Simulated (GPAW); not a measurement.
# GaFe3: cost and accuracy of all numerical settings together, part 2 of 2

Aim: see how far moments and order energies of GaFe3 move with all numerical settings together, and what each rung costs.

GPAW 26.7.0; revPBE; plane waves with GPAW's PAW setups, scalar-relativistic.

So far, largest spin moment in the augmentation sphere (μB): step 2 (rung 1 (280 eV, mesh 4×4×4), start ferro +++) 2.40; step 3 (rung 1 (280 eV, mesh 4×4×2), start antiferro q=(0,0,1/2) +-+-+-) 2.38; step 4 (rung 2 (380 eV, mesh 6×6×6), start ferro +++) 2.41; step 5 (rung 2 (380 eV, mesh 6×6×3), start antiferro q=(0,0,1/2) +-+-+-) 2.40; step 6 (rung 3 (500 eV, mesh 8×8×8), start ferro +++) 2.41.

## Step 7: Rung 3 (500 eV, mesh 8×8×4), start antiferro q=(0,0,1/2) +-+-+-

Input file order2.py:

```python
import json
import numpy as np
from ase import Atoms
from ase.parallel import paropen, parprint
from gpaw import GPAW

atoms = Atoms(['Ga', 'Ga', 'Fe', 'Fe', 'Fe', 'Fe', 'Fe', 'Fe'],
    cell=[[0.0, 2.891594, 2.891594],
         [2.891594, 0.0, 2.891594],
         [5.783188, 5.783188, 0.0]],
    scaled_positions=[[0.0, 0.0, 0.0],
         [0.0, 0.0, 0.5],
         [0.5, 0.5, 0.25],
         [0.5, 0.5, 0.75],
         [0.75, 0.75, 0.375],
         [0.75, 0.75, 0.875],
         [0.25, 0.25, 0.125],
         [0.25, 0.25, 0.625]],
    pbc=True,
    magmoms=[0.0, 0.0, 2.8, -2.8, 2.8, -2.8, 2.8, -2.8])
atoms.calc = GPAW(mode={'name': 'pw', 'ecut': 500},
    xc='revPBE',
    kpts={'size': (8, 8, 4), 'gamma': True},
    occupations={'name': 'fermi-dirac', 'width': 0.1},
    convergence={'density': 1e-05, 'energy': 1e-05},
    maxiter=200,
    symmetry={'tolerance': 1e-4},
    txt='order2.txt')
e = atoms.get_potential_energy(force_consistent=True)
res = {'free_energy': e, 'energy_sigma0': atoms.get_potential_energy(), 'fermi_energy': atoms.calc.get_fermi_level()}
res['moments'] = atoms.get_magnetic_moments().tolist()
res['total'] = atoms.get_magnetic_moment()
parprint('site moments (muB):', np.round(res['moments'], 3))
parprint(f"total moment: {res['total']:.3f} muB")
parprint(f'free energy: {e:.6f} eV')
atoms.calc.write('order2.gpw')
with paropen('results.json', 'w') as f:
    json.dump(res, f)
```

The run is started by

```bash
$ OMP_NUM_THREADS=1 mpirun -n 2 gpaw python order2.py > order2.log
```

The log of the run:

```text
site moments (muB): [-0.    -0.     2.42  -2.42   1.805 -1.805  1.805 -1.805]
total moment: -0.000 muB
free energy: -57.403627 eV

--- order2.txt ---
Input parameters:
  mode=PW(ecut=500),
  convergence={'density': 1e-05, 'energy': 1e-05},
  kpts=MonkhorstPack(size=(8, 8, 4), gamma=True),
  maxiter=200,
  occupations=Occupations(name='fermi-dirac', width=0.1),
  symmetry=Symmetry(tolerance=0.0001),
[...]
|         21 |         8.910 |     1.000 |         8.910 |     1.000 |
[...]
|         31 |        11.384 |     0.000 |        11.384 |     0.000 |
|         32 |        11.384 |     0.000 |        11.384 |     0.000 |
|         33 |        14.705 |     0.000 |        14.705 |     0.000 |
|        ... |               |           |               |           |
|         36 |        14.857 |     0.000 |        14.857 |     0.000 |

No gap
No difference between direct/indirect transitions

[key lines of the parts left out:]
Free energy:     -57.403627
Converged in 26 steps
dipole moment: (-29.344435, -29.344435, -29.344311)  # |e|*Ang
Fermi level: 10.006
```

It took 13 min on 2 MPI ranks of Arm Neoverse N1, shared host; peak memory 0.74 GiB.

Read from the output:

| Quantity | Value |
| --- | --- |
| magnetization | 0 μB |
| final state | antiferromagnetic |
| largest moment | 2.420 μB |

This start lies +65.3 meV a seeded atom from the first, a change of -0.5 meV since rung 2; its largest moment is 2.42 μB.

## Step 8: Rung 4 (700 eV, mesh 10×10×10), start ferro +++

Input file order1.py:

```python
import json
import numpy as np
from ase import Atoms
from ase.parallel import paropen, parprint
from gpaw import GPAW

atoms = Atoms(['Ga', 'Fe', 'Fe', 'Fe'],
    cell=[[0.0, 2.891594, 2.891594],
         [2.891594, 0.0, 2.891594],
         [2.891594, 2.891594, 0.0]],
    scaled_positions=[[0.0, 0.0, 0.0],
         [0.5, 0.5, 0.5],
         [0.75, 0.75, 0.75],
         [0.25, 0.25, 0.25]],
    pbc=True,
    magmoms=[0.0, 2.8, 2.8, 2.8])
atoms.calc = GPAW(mode={'name': 'pw', 'ecut': 700},
    xc='revPBE',
    kpts={'size': (10, 10, 10), 'gamma': True},
    occupations={'name': 'fermi-dirac', 'width': 0.05},
    convergence={'density': 1e-05, 'energy': 1e-05},
    maxiter=200,
    symmetry={'tolerance': 1e-4},
    txt='order1.txt')
e = atoms.get_potential_energy(force_consistent=True)
res = {'free_energy': e, 'energy_sigma0': atoms.get_potential_energy(), 'fermi_energy': atoms.calc.get_fermi_level()}
res['moments'] = atoms.get_magnetic_moments().tolist()
res['total'] = atoms.get_magnetic_moment()
parprint('site moments (muB):', np.round(res['moments'], 3))
parprint(f"total moment: {res['total']:.3f} muB")
parprint(f'free energy: {e:.6f} eV')
atoms.calc.write('order1.gpw')
with paropen('results.json', 'w') as f:
    json.dump(res, f)
```

The run is started by

```bash
$ OMP_NUM_THREADS=1 mpirun -n 2 gpaw python order1.py > order1.log
```

The log of the run:

```text
site moments (muB): [-0.086  2.416  2.056  2.056]
total moment: 6.334 muB
free energy: -28.905649 eV

--- order1.txt ---
Input parameters:
  mode=PW(ecut=700),
  convergence={'density': 1e-05, 'energy': 1e-05},
  kpts=MonkhorstPack(size=(10, 10, 10), gamma=True),
  maxiter=200,
  occupations=Occupations(name='fermi-dirac', width=0.05),
  symmetry=Symmetry(tolerance=0.0001),
  xc=XC(name='revPBE')

[...]
|          8 |         7.136 |     1.000 |         8.743 |     1.000 |
[...]
|         17 |        15.260 |     0.000 |        15.860 |     0.000 |
|         18 |        15.260 |     0.000 |        15.860 |     0.000 |
|         19 |        15.260 |     0.000 |        15.860 |     0.000 |
|        ... |               |           |               |           |
|         25 |        18.366 |     0.000 |        18.911 |     0.000 |

No gap
No difference between direct/indirect transitions

[key lines of the parts left out:]
Free energy:     -28.905649
Converged in 16 steps
dipole moment: (-14.673028, -14.673028, -14.673028)  # |e|*Ang
Fermi level: 9.937
```

It took 2 min on 2 MPI ranks; peak memory 0.49 GiB.

Numbers from this step:

- magnetization: 6.334 μB
- final state: ferromagnetic
- largest moment: 2.416 μB

The largest moment is that of rung 3, at 1.7 times its CPU time.

## Step 9: Rung 4 (700 eV, mesh 10×10×5), start antiferro q=(0,0,1/2) +-+-+-

order2.py is the script of step 7 with these lines changed:

```diff
@@ -20,6 +20,6 @@
     magmoms=[0.0, 0.0, 2.8, -2.8, 2.8, -2.8, 2.8, -2.8])
-atoms.calc = GPAW(mode={'name': 'pw', 'ecut': 500},
+atoms.calc = GPAW(mode={'name': 'pw', 'ecut': 700},
     xc='revPBE',
-    kpts={'size': (8, 8, 4), 'gamma': True},
-    occupations={'name': 'fermi-dirac', 'width': 0.1},
+    kpts={'size': (10, 10, 5), 'gamma': True},
+    occupations={'name': 'fermi-dirac', 'width': 0.05},
     convergence={'density': 1e-05, 'energy': 1e-05},
```

The run is started by

```bash
$ OMP_NUM_THREADS=1 mpirun -n 2 gpaw python order2.py > order2.log
```

The log of the run:

```text
site moments (muB): [ 0.     0.     2.433 -2.433  1.806 -1.806  1.806 -1.806]
total moment: -0.000 muB
free energy: -57.420217 eV

--- order2.txt ---
Input parameters:
  mode=PW(ecut=700),
  convergence={'density': 1e-05, 'energy': 1e-05},
  kpts=MonkhorstPack(size=(10, 10, 5), gamma=True),
  maxiter=200,
  occupations=Occupations(name='fermi-dirac', width=0.05),
  symmetry=Symmetry(tolerance=0.0001),
[...]
|         21 |         8.909 |     1.000 |         8.909 |     1.000 |
[...]
|         31 |        11.384 |     0.000 |        11.384 |     0.000 |
|         32 |        11.384 |     0.000 |        11.384 |     0.000 |
|         33 |        14.705 |     0.000 |        14.705 |     0.000 |
|        ... |               |           |               |           |
|         36 |        14.858 |     0.000 |        14.858 |     0.000 |

No gap
No difference between direct/indirect transitions


[key lines of the parts left out:]
Free energy:     -57.420217
Converged in 26 steps
dipole moment: (-29.344809, -29.344809, -29.344676)  # |e|*Ang
Fermi level: 10.006
```

Elapsed: 31 min, on 2 MPI ranks; peak memory 1.4 GiB.

Numbers from this step:

* magnetization: 0 μB
* final state: antiferromagnetic
* largest moment: 2.433 μB

This start lies +65.2 meV a seeded atom from the first, a change of -0.1 meV since rung 3; its largest moment is 2.43 μB.

## Step 10: Side by side

Ladder, by row:

```
rung  cutoff (eV)      mesh  smearing (eV)  state from the first start  state from the second start  second less first (meV a seeded atom)  moment, first (μB)  moment, second (μB)  CPU time (s)
   1          280     4x4x4            0.2               ferromagnetic            antiferromagnetic                                  70.33               2.399                2.376         135.2
   2          380     6x6x6           0.15               ferromagnetic            antiferromagnetic                                  65.83               2.407                  2.4         391.5
   3          500     8x8x8            0.1               ferromagnetic            antiferromagnetic                                  65.32               2.414                 2.42          1692
   4          700  10x10x10           0.05               ferromagnetic            antiferromagnetic                                  65.18               2.416                2.433          4012
```

## Step 11: Summary of results

```json
{
  "range of the moment in the table, first start": "2.40 to 2.42 μB",
  "range of CPU time": "2.3 min to 67 min",
  "range of the energy difference": "65.2 to 70.3 meV a seeded atom",
  "first rung from which all stay within 3.3 meV of the last": "2"
}
```

**Reading.** From rung 2 on the result stays within 0.65 meV of the last rung, inside the margin of 3.3 meV set for it, at 9.8 % of the last rung's cost. The first start ends lower on every rung of the table; whether functional and cell give the true order is another question.

[Logs and program files are shortened in this print: banners, set-up blocks, solver, clock and traceback lines can be left out without a mark of their own.]

[Logs are printed without paths, hosts, clocks, repeated set-up lines and the standing remarks that a program may print on its own settings, such as how far it seeks lower states.]

[Hosts, paths, dates, database ids (printed as entryN), source tags and the programs' standing remarks are cut or masked in the printed files.]

[Where a cell is said to come from a database of computed structures, the database is the Materials Project.]
